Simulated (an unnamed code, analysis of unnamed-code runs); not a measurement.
## The vacancy V_S (site 2) in SrAl2S4 (Cccm) at charge +1

How does the lattice of SrAl2S4 (Cccm) respond to V_S (site 2) at charge +1, and which states lie at the filling edge? The model is a cell of 56 host atoms with 1 S taken out.

Main program and level: unnamed code; plane-wave PAW DFT, LDA; relaxation and single points of a defect supercell at fixed charge in a uniform background.

## 1. Starting point

The cell holds 55 atoms: 8 Sr, 16 Al and 31 S. Cell: a = 14.481 Å, b = 11.830 Å, c = 11.780 Å, α = 75.7°, β = 52.3°, γ = 52.0°. It derives from SrAl2S4 (space group Cccm). Nearest the centre at fractional (0.417, 0.417, 0.833): Al14 at 2.25 Å, Al12 at 2.25 Å, Sr8 at 3.07 Å, Sr6 at 3.07 Å, S49 at 3.40 Å, S52 at 3.40 Å, S48 at 3.42 Å, S28 at 3.72 Å. The cell carries charge +1.

The host's dielectric constants go in as inputs: (5.15, 4.65, 4.64) for the electrons alone, (9.32, 8.46, 7.92) with the ions, from a response run on this crystal (DFPT, PBEsol) at that run's own cell.

The cell's shortest repeat is 11.7 Å.

The run is spin-polarised, with the moment locked to 1 μB.

## 2. Relaxation, LDA

Random displacements of about 0.08 Å break the site symmetry at the start, so that the relaxation can reach a distorted minimum if there is one. Forces are taken at the zone centre alone. The cell holds 1 electron fewer than the neutral one, with a uniform background that keeps it neutral on the whole. The electron count is odd, so at least one spin is unpaired; this run locks the moment at 1 μB.

Input file qp1_M1.relax_smeared/input.yaml:

```yaml
crystal:
  lattice:
    - [0.0, 10.21102076, 10.2684208]
    - [5.87365829, 0.0, 10.2684208]
    - [5.87365829, 10.21102076, 0.0]
  atoms:
    - { symbol: Sr, position: [0.375, 0.875, 0.125] }
    - { symbol: Sr, position: [0.375, 0.875, 0.625] }
    - { symbol: Sr, position: [0.875, 0.375, 0.125] }
    - { symbol: Sr, position: [0.875, 0.375, 0.625] }
    - { symbol: Sr, position: [0.125, 0.625, 0.375] }
    - { symbol: Sr, position: [0.125, 0.625, 0.875] }
    - { symbol: Sr, position: [0.625, 0.125, 0.375] }
    - { symbol: Sr, position: [0.625, 0.125, 0.875] }
    - { symbol: Al, position: [0.11832645, 0.88167355, 0.11964628] }
    - { symbol: Al, position: [0.11832645, 0.88167355, 0.61964628] }
    - { symbol: Al, position: [0.61832645, 0.38167355, 0.11964628] }
    - { symbol: Al, position: [0.61832645, 0.38167355, 0.61964628] }
    - { symbol: Al, position: [0.38167355, 0.61832645, 0.38035372] }
    - { symbol: Al, position: [0.38167355, 0.61832645, 0.88035372] }
    - { symbol: Al, position: [0.88167355, 0.11832645, 0.38035372] }
    - { symbol: Al, position: [0.88167355, 0.11832645, 0.88035372] }
    - { symbol: Al, position: [0.36964628, 0.13035372, 0.36832645] }
    - { symbol: Al, position: [0.36964628, 0.13035372, 0.86832645] }
    - { symbol: Al, position: [0.86964628, 0.63035372, 0.36832645] }
    - { symbol: Al, position: [0.86964628, 0.63035372, 0.86832645] }
    - { symbol: Al, position: [0.13035372, 0.36964628, 0.13167355] }
    - { symbol: Al, position: [0.13035372, 0.36964628, 0.63167355] }
    - { symbol: Al, position: [0.63035372, 0.86964628, 0.13167355] }
    - { symbol: Al, position: [0.63035372, 0.86964628, 0.63167355] }
    - { symbol: S, position: [0.32436293, 0.67563707, 0.09183221] }
    - { symbol: S, position: [0.32436293, 0.67563707, 0.59183221] }
    - { symbol: S, position: [0.82436293, 0.17563707, 0.09183221] }
    - { symbol: S, position: [0.82436293, 0.17563707, 0.59183221] }
    - { symbol: S, position: [0.17563707, 0.82436293, 0.40816779] }
    - { symbol: S, position: [0.17563707, 0.82436293, 0.90816779] }
    - { symbol: S, position: [0.67563707, 0.32436293, 0.40816779] }
    - { symbol: S, position: [0.67563707, 0.32436293, 0.90816779] }
    - { symbol: S, position: [0.34183221, 0.15816779, 0.07436293] }
    - { symbol: S, position: [0.34183221, 0.15816779, 0.57436293] }
    - { symbol: S, position: [0.84183221, 0.65816779, 0.07436293] }
    - { symbol: S, position: [0.84183221, 0.65816779, 0.57436293] }
    - { symbol: S, position: [0.15816779, 0.34183221, 0.42563707] }
    - { symbol: S, position: [0.15816779, 0.34183221, 0.92563707] }
    - { symbol: S, position: [0.65816779, 0.84183221, 0.42563707] }
    - { symbol: S, position: [0.65816779, 0.84183221, 0.92563707] }
    - { symbol: S, position: [0.4166981, 0.9166981, 0.3333019] }
    - { symbol: S, position: [0.4166981, 0.9166981, 0.8333019] }
    - { symbol: S, position: [0.9166981, 0.4166981, 0.3333019] }
    - { symbol: S, position: [0.9166981, 0.4166981, 0.8333019] }
    - { symbol: S, position: [0.0833019, 0.0833019, 0.1666981] }
    - { symbol: S, position: [0.0833019, 0.0833019, 0.6666981] }
    - { symbol: S, position: [0.5833019, 0.5833019, 0.1666981] }
    - { symbol: S, position: [0.5833019, 0.5833019, 0.6666981] }
    - { symbol: S, position: [0.0833019, 0.5833019, 0.1666981] }
    - { symbol: S, position: [0.0833019, 0.5833019, 0.6666981] }
    - { symbol: S, position: [0.5833019, 0.0833019, 0.1666981] }
    - { symbol: S, position: [0.5833019, 0.0833019, 0.6666981] }
    - { symbol: S, position: [0.4166981, 0.4166981, 0.3333019] }
    - { symbol: S, position: [0.4166981, 0.4166981, 0.8333019] }
    - { symbol: S, position: [0.9166981, 0.9166981, 0.3333019] }
    - { symbol: S, position: [0.9166981, 0.9166981, 0.8333019] }
  supercell: [1, 1, 1]
  defects: [{ vacancy: 53 }]
total_charge: 1
basis:
  ecutwfc: 420
  xc_grid: 2
hamiltonian:
  xc: lda
kpoints:
  mp_grid: { grid: [1, 1, 1] }
magnetization:
  spin_polarized: true
  initial_magnetization: 1
  spin_locking: { lock_magnetization: hard }
scf:
  occupations: { method: fermi_dirac, width: 0.01 }
  max_iter: 80
output:
  forces: true
  charged_corrections: { epsilon: [5.15, 4.65, 4.64], static_epsilon: [9.32, 8.46, 7.92] }
relax:
  f_tol: 0.01
  max_steps: 80
  random_displacement: { amplitude: 0.08, seed: 7 }
checkpoint:
  write: "../qp1_M1.relax_smeared.run"
  compress: false
  write_wavefunctions: true
  write_every: 100000
```

Command:

```console
dft run input.yaml --threads 4 --pin off --max-ram 7536MiB --backend cpu --events-out ev --progress --plain --runs-dir out
```

Numbers of over 12 decimals in the logs are rounded to 6 here.

The log of the run:

```text
[... repeated set-up lines and file paths are left out, and long positions are rounded to six places ...]
Engine: dft, x86_64-unknown-linux-gnu
Pseudopotentials: kind: paw
Pseudopotential: Sr, paw, valence charge 10, recommended cutoff 420 eV (normal), Sr.paw
Pseudopotential: Al, paw, valence charge 3, recommended cutoff 420 eV (normal), Al.paw
Pseudopotential: S, paw, valence charge 6, recommended cutoff 420 eV (normal), S.paw
Functional definition: SPW92
  exchange = slater_x
  correlation = pw_c
Crystal: 55 atoms, lattice volume = 1231.719 Å³
Basis set: ecut = 420 eV, 24079 PW (Γ), exchange–correlation on 200×160×160 points (8 copies of the dense FFT grid, shifted against one another)
Bands: 212, of which v1, the nominal top of the filled ones, is band 157 counted from 1 (156 counted from 0)
Symmetry: 1 space group operations
k-points: 1
Non-local potential: Sr, projectors of the file, l = 0: 3, l = 1: 2, l = 2: 2
Non-local potential: Al, projectors of the file, l = 0: 2, l = 1: 2, l = 2: 1
Non-local potential: S, projectors of the file, l = 0: 2, l = 1: 2, l = 2: 2
PAW form: soft (Blöchl's): semilocal exchange-correlation on the pseudo side does not see the compensation charge
PAW frozen core: Sr, regenerated for the run's functional, and the local potential with it (the file was generated under x = pbe(κ = 0.804, μ = 0.219515), c = pbe(β = 0.066725))
PAW frozen core: Al, regenerated for the run's functional, and the local potential with it (the file was generated under x = pbe(κ = 0.804, μ = 0.219515), c = pbe(β = 0.066725))
PAW frozen core: S, regenerated for the run's functional, and the local potential with it (the file was generated under x = pbe(κ = 0.804, μ = 0.219515), c = pbe(β = 0.066725))
PAW one-centre angular grid: Sr, 110 points (default); XC on 64 Gauss nodes
PAW one-centre angular grid: Al, 110 points (default); XC on 64 Gauss nodes
PAW one-centre angular grid: S, 110 points (default); XC on 64 Gauss nodes
Initial density: superposition of atomic densities (chi_scale 0.1, normalization cell, long waves kept (reshape's long-wave potential 0.10 eV rms))
Starting moments: Σ|m| = 1 μB on 55 of 55 sites
Initial wavefunctions: pseudopotential atomic-orbital guess
Functional: x = slater, c = lda
SCF iter   1: F=—  HF=-62814.770018 eV  |F-HF|=—  |Δ(HF+E_count)|=         —  Δρ=2.01e-2 (↑1.95e-2 ↓2.01e-2)  dr2=3.46e1  dr2_m=4.37e-2  M=1.000 μB ∫|m|=1.014 μB  β_m=0.30  ethr=3.10e-3  ⟨swp⟩=8.0  Hψ=2340  notcnv=0  defer=67
preconditioner: auto → Resta (q_TF=auto, 2.171 Å⁻¹)  ε∞=4.3  [insulator: Δε(μ)=1.330 eV  Ē_g=9.232 eV  σ=0.010 eV  W_gap=1.00  n_scr=192 (ndim 8)  ℏωp=16.7 eV  f_vac=0.000  D(μ)=0.00/eV (n_scr^D=0)  ε∞_Penn≈4.3]
spin=Collinear: Resta preconditioning applied to the charge; magnetization (m = ρ↑ − ρ↓) channel mixes plain (no charge-response kernel on spin).
SCF iter   2: F=—  HF=-62807.593446 eV  |F-HF|=—  |Δ(HF+E_count)|=    7.18e0  Δρ=1.41e-2 (↑1.37e-2 ↓1.41e-2)  dr2=1.76e1  dr2_m=2.53e-2  M=1.000 μB ∫|m|=1.014 μB  β_m=0.65  ethr=3.10e-3  ⟨swp⟩=4.0  Hψ=803  notcnv=0  defer=101
SCF iter   3: F=—  HF=-62800.429934 eV  |F-HF|=—  |Δ(HF+E_count)|=    7.16e0  Δρ=2.31e-3 (↑2.30e-3 ↓2.31e-3)  dr2=3.40e-1  dr2_m=2.20e-4  M=1.000 μB ∫|m|=1.035 μB  β_m=0.82  ethr=3.10e-3  ⟨swp⟩=5.0  Hψ=912  notcnv=0  defer=100
SCF iter   4: F=—  HF=-62800.374122 eV  |F-HF|=—  |Δ(HF+E_count)|=   5.58e-2  Δρ=4.53e-4 (↑4.53e-4 ↓4.34e-4)  dr2=1.65e-2  dr2_m=1.44e-5  M=1.000 μB ∫|m|=1.040 μB  β_m=0.91  ethr=1.09e-4  ⟨swp⟩=4.5  Hψ=684  notcnv=0  defer=96
SCF iter   5: F=—  HF=-62800.377346 eV  |F-HF|=—  |Δ(HF+E_count)|=   3.22e-3  Δρ=1.49e-4 (↑1.43e-4 ↓1.49e-4)  dr2=2.74e-3  dr2_m=2.09e-6  M=1.000 μB ∫|m|=1.036 μB  β_m=0.96  ethr=5.26e-6  ⟨swp⟩=3.0  Hψ=576  notcnv=0  defer=96
SCF iter   6: F=—  HF=-62800.378103 eV  |F-HF|=—  |Δ(HF+E_count)|=   7.56e-4  Δρ=6.95e-5 (↑6.56e-5 ↓6.95e-5)  dr2=6.25e-4  dr2_m=5.55e-7  M=1.000 μB ∫|m|=1.036 μB  β_m=0.94  ethr=8.75e-7  ⟨swp⟩=2.0  Hψ=583  notcnv=0  defer=96
SCF iter   7: F=—  HF=-62800.379343 eV  |F-HF|=—  |Δ(HF+E_count)|=   1.24e-3  Δρ=1.64e-5 (↑1.61e-5 ↓1.64e-5)  dr2=2.68e-5  dr2_m=4.72e-8  M=1.000 μB ∫|m|=1.036 μB  β_m=0.97  ethr=2.00e-7  ⟨swp⟩=2.0  Hψ=636  notcnv=0  defer=96
SCF iter   8: F=—  HF=-62800.379352 eV  |F-HF|=—  |Δ(HF+E_count)|=   8.97e-6  Δρ=5.63e-6 (↑5.59e-6 ↓5.63e-6)  dr2=3.02e-6  dr2_m=1.08e-9  M=1.000 μB ∫|m|=1.036 μB  β_m=0.94  ethr=8.57e-9  ⟨swp⟩=2.0  Hψ=617  notcnv=0  defer=96
SCF iter   9: F=-62800.379352 eV  HF=-62800.379352 eV  |F-HF|=8.53e-8  |Δ(HF+E_count)|=   8.04e-8  Δρ=1.49e-6 (↑1.46e-6 ↓1.49e-6)  dr2=1.98e-7  dr2_m=2.68e-10  M=1.000 μB ∫|m|=1.036 μB  ethr=7.99e-10  ⟨swp⟩=3.5  Hψ=1059  notcnv=0
SCF 1 converged in 9 iterations: F = -62800.379352 eV  dr2 = 1.98e-7
  greatest PAW one-centre occupation: 0.986 electrons in one spin orbital (limit 2), on the Sr atom at site 5 (counted from 0), in its partial waves of l = 0
relax step   1: F+E_penalty+E_count = -62800.37935162 eV  Δ(F+E_penalty+E_count) = +0.000e0 eV  max|allowed force component| = 1.691e0 eV/Å  Δτ_max = 0.0000 Å  (9 SCF iters, dr2 threshold 2.50e-6 eV, accepted)
[... the SCF cycles and remarks between the steps are left out from here to the last step ...]
relax step   2: F+E_penalty+E_count = -62801.76866150 eV  Δ(F+E_penalty+E_count) = -1.389e0 eV  max|allowed force component| = 9.963e-1 eV/Å  Δτ_max = 0.1989 Å  (6 SCF iters, dr2 threshold 1.00e-4 eV, accepted)
relax step   3: F+E_penalty+E_count = -62802.04553284 eV  Δ(F+E_penalty+E_count) = -2.769e-1 eV  max|allowed force component| = 1.097e-1 eV/Å  Δτ_max = 0.1283 Å  (5 SCF iters, dr2 threshold 6.20e-5 eV, accepted)
relax step   4: F+E_penalty+E_count = -62802.05383831 eV  Δ(F+E_penalty+E_count) = -8.305e-3 eV  max|allowed force component| = 7.269e-2 eV/Å  Δτ_max = 0.0481 Å  (6 SCF iters, dr2 threshold 7.52e-7 eV, accepted)
relax step   5: F+E_penalty+E_count = -62802.05667443 eV  Δ(F+E_penalty+E_count) = -2.836e-3 eV  max|allowed force component| = 6.970e-3 eV/Å  Δτ_max = 0.0260 Å  (6 SCF iters, dr2 threshold 3.30e-7 eV, accepted)
iter 1 solved again at ethr=1.31e-11 eV; its pass at ethr=3.10e-3 eV (dr2=4.09e-8 eV) is discarded
SCF iter   1: F=—  HF=-62802.056674 eV  |F-HF|=—  |Δ(HF+E_count)|=         —  Δρ=6.25e-7 (↑6.25e-7 ↓5.99e-7)  dr2=4.08e-8  dr2_m=3.38e-11  M=1.000 μB ∫|m|=1.032 μB  β_m=0.30  ethr=1.31e-11  ⟨swp⟩=1.0  Hψ=1178  notcnv=0  defer=97
SCF iter   2: F=-62802.056674 eV  HF=-62802.056674 eV  |F-HF|=1.08e-9  |Δ(HF+E_count)|=  3.86e-10  Δρ=4.40e-7 (↑4.40e-7 ↓4.26e-7)  dr2=2.02e-8  dr2_m=2.08e-11  M=1.000 μB ∫|m|=1.032 μB  ethr=1.30e-11  ⟨swp⟩=3.0  Hψ=1024  notcnv=0
SCF 6 converged in 2 iterations: F = -62802.056674 eV  dr2 = 2.02e-8
relax step   6: F+E_penalty+E_count = -62802.05667444 eV  Δ(F+E_penalty+E_count) = -8.818e-9 eV  max|allowed force component| = 6.967e-3 eV/Å  Δτ_max = 0.0000 Å  (2 SCF iters, accepted)
NSCF: frozen V_eff on 1 k-points
the band table was solved once a step of the walk had ended and its energy, with any forces and stress, was formed, with the checks that follow a solve (2089 applications of the Hamiltonian). They found nothing against the state; [...]
SCF converged after 2 iterations
Magnetization: 1.0000 μB (157.0000 up, 156.0000 down)
Absolute magnetization: 1.0344 μB (∫|ρ↑−ρ↓|, with the PAW one-centre terms)
Spin contamination: 0.0018 ħ² per cell (⟨S²⟩ above its minimum at these occupations)
Per-site moments (μB) at R_I (Å): [(0.000981811, 1.241448), (0.000593229, 1.235381), (0.000985268, 1.241256), [... 52 left out ...]
Free energy (F): -62802.056674 eV
Harris-Foulkes:  -62802.056674 eV  (|F-HF|=1.08e-9)
Internal energy: -62802.056674 eV  (E = F + TS)
E sigma→0 (E₀):  -62802.056674 eV
Fermi energy:    5.648791 (↑ 6.538044, ↓ 5.262012) eV
--- Per-component energies (eV) ---
  E_band       = -963.221361
  E_kinetic    = 5700.558892
  E_local      = -10357.326266  (includes V_loc(G=0)·N_el)
  E_nonlocal   = 2730.093350
  E_hartree    = 3028.313139
  E_xc         = -5006.579219
  E_vxc        = -4509.908966  (∫ρ·V_xc dr)
  E_paw        = -45504.596041  (= ΣΔE_a)
  E_vpaw       = -583.266274  (= ΣTr[D̂ρ^β])
  E_aug_tail   = -0.000032  (compensation charges beyond the density's cutoff)
  E_ewald      = -13400.514169
  E_core_change = 7.993671  (= ΣΔE_core)
  E_smearing   = -0.000000  (= −TS)
  E_closure    = 0.000000  (closes the sum)
  E_deformation_potential = 12.559139  (in the stress; not in F)
  Σ components = -62802.056674   (vs F -62802.056674, Δ=0.00e0)
--- Forces (eV/Å), atoms counted from 1 ---
  atom   1  Sr    -0.00161704    -0.00211181    -0.00135586
  atom   2  Sr    -0.00087375     0.00012713     0.00200773
  [... 3 atoms left out ...]
  atom   6  Sr    -0.00259692     0.00383163    -0.00459397
  [... 1 atom left out ...]
  atom   8  Sr     0.00282953    -0.00485435    -0.00571819
  [... 3 atoms left out ...]
  atom  12  Al    -0.00096549    -0.00686861     0.00516539
  [... 1 atom left out ...]
  atom  14  Al     0.00193398     0.00671406    -0.00099713
  [... 3 atoms left out ...]
  atom  18  Al     0.00123555     0.00049977     0.00427001
  [... 9 atoms left out ...]
  atom  28  S      0.00595070    -0.00119468     0.00282530
  [... 1 atom left out ...]
  atom  30  S     -0.00462281     0.00058856     0.00222792
  [... 17 atoms left out ...]
  atom  48  S      0.00096491     0.00082279    -0.00244507
  atom  49  S      0.00133360     0.00052121     0.00054579
  [... 2 atoms left out ...]
  atom  52  S     -0.00153521    -0.00018311    -0.00136920
  [... 3 atoms left out ...]
  max |Σ_I F_I| component: 1.66e-5 eV/Å
--- Charged-cell corrections in eV (Makov–Payne, q = +1.000 e, ε = [9.320, 8.460, 7.920]) ---
  F (periodic)     = -62802.056674  (uncorrected; the corrections below are reported, never added to it)
  E_corr1          = +0.226028  (monopole, q²α_M/2ε̄L, of the cell on which ε is isotropic)
  F Makov-Payne    = -62801.830646  (F + E_corr1; no measured alignment; for a localised charge, not one spread in a band: unchecked)
  no potential alignment in this run, which stands beside a crystal: run the host's input off dft write-host-input, and read the two finished runs by dft place-levels (neither reads a slab, a wire or a sheet, whose cell leaves a vacuum)
--- Band table (eV) ---
  k-point 0 ↑: bands = ["-28.9507", "-28.9491", "-28.8047", "-28.8039", [... 204 left out ...] "10.6875", "10.7224", "10.7365", "10.7392"]
  k-point 0 ↓: bands = ["-28.9483", "-28.9467", "-28.8044", "-28.8036", [... 204 left out ...] "10.6983", "10.7285", "10.7468", "10.7478"]
--- Relaxed structure (6 steps of the walk, 6 accepted, 0 SCFs on fresh bases) ---
  F+E_penalty+E_count = -62802.05667444 eV   max|allowed force component| = 6.967e-3 eV/Å
  atoms:
    - { symbol: Sr, position: [0.372580, 0.877311, 0.127039] }
    - { symbol: Sr, position: [0.371655, 0.880715, 0.623436] }
    [... 3 atoms left out ...]
    - { symbol: Sr, position: [0.109328, 0.635924, 0.882039] }
    [... 1 atom left out ...]
    - { symbol: Sr, position: [0.633823, 0.111493, 0.872979] }
    [... 3 atoms left out ...]
    - { symbol: Al, position: [0.622983, 0.390004, 0.612381] }
    [... 1 atom left out ...]
    - { symbol: Al, position: [0.388085, 0.625408, 0.874732] }
    [... 3 atoms left out ...]
    - { symbol: Al, position: [0.368656, 0.131827, 0.868347] }
    [... 9 atoms left out ...]
    - { symbol: S, position: [0.816160, 0.180975, 0.596539] }
    [... 1 atom left out ...]
    - { symbol: S, position: [0.178968, 0.818300, 0.906512] }
    [... 17 atoms left out ...]
    - { symbol: S, position: [0.587329, 0.589212, 0.661666] }
    - { symbol: S, position: [0.085199, 0.583831, 0.163830] }
    [... 2 atoms left out ...]
    - { symbol: S, position: [0.581626, 0.087365, 0.667434] }
    [... 3 atoms left out ...]
```

Wall time 52 s (4 threads of Intel Xeon Platinum 8375C at 2.90GHz (Ice Lake), shared host); peak memory 1.8 GiB.

Step by step:

```csv
step,energy less that of the first step (eV),largest force component (eV/Å)
1,0.0000,1.6909
2,-1.3893,0.9963
3,-1.6662,0.1097
4,-1.6745,0.0727
5,-1.6773,0.0070
6,-1.6773,0.0070
```

The atoms that moved most (Å, from the sites as typed, ahead of the random displacement, the mean shift of all atoms taken out):

```csv
atom,dx,dy,dz,length
Al14,0.001,0.018,0.142,0.143
Al12,-0.001,-0.017,0.136,0.138
Sr6,0.098,-0.079,-0.046,0.134
Sr8,-0.098,0.079,-0.045,0.134
S48,-0.002,-0.001,0.105,0.105
S28,0.052,-0.026,-0.026,0.064
S30,-0.052,0.027,-0.025,0.064
Sr2,0.017,-0.041,0.027,0.052
```

The largest force component ends at 0.0070 eV/Å, within the tolerance of 0.01 eV/Å. The energy fell by 1.68 eV, counted from the randomly displaced start.

Neighbours of the ideal centre at the end:

```csv
atom,distance (Å)
Al12,2.353
Al14,2.366
Sr8,3.182
Sr6,3.205
S52,3.363
S49,3.375
S48,3.524
S28,3.645
S30,3.665
```

(Continued in part 2 of 2.)

[Logs are printed without paths, hosts, clocks, repeated set-up lines and the standing remarks that a program may print on its own settings, such as how far it seeks lower states.]

[Hosts, paths, dates, database ids (printed as entryN), source tags and the programs' standing remarks are cut or masked in the printed files.]

[A defect's name tells the site on which it was built; relaxed atoms can leave that site.]

[For some hosts the program warned that the k-mesh of the response run may be too coarse for force constants and the static dielectric constant; such warnings are not shown here.]
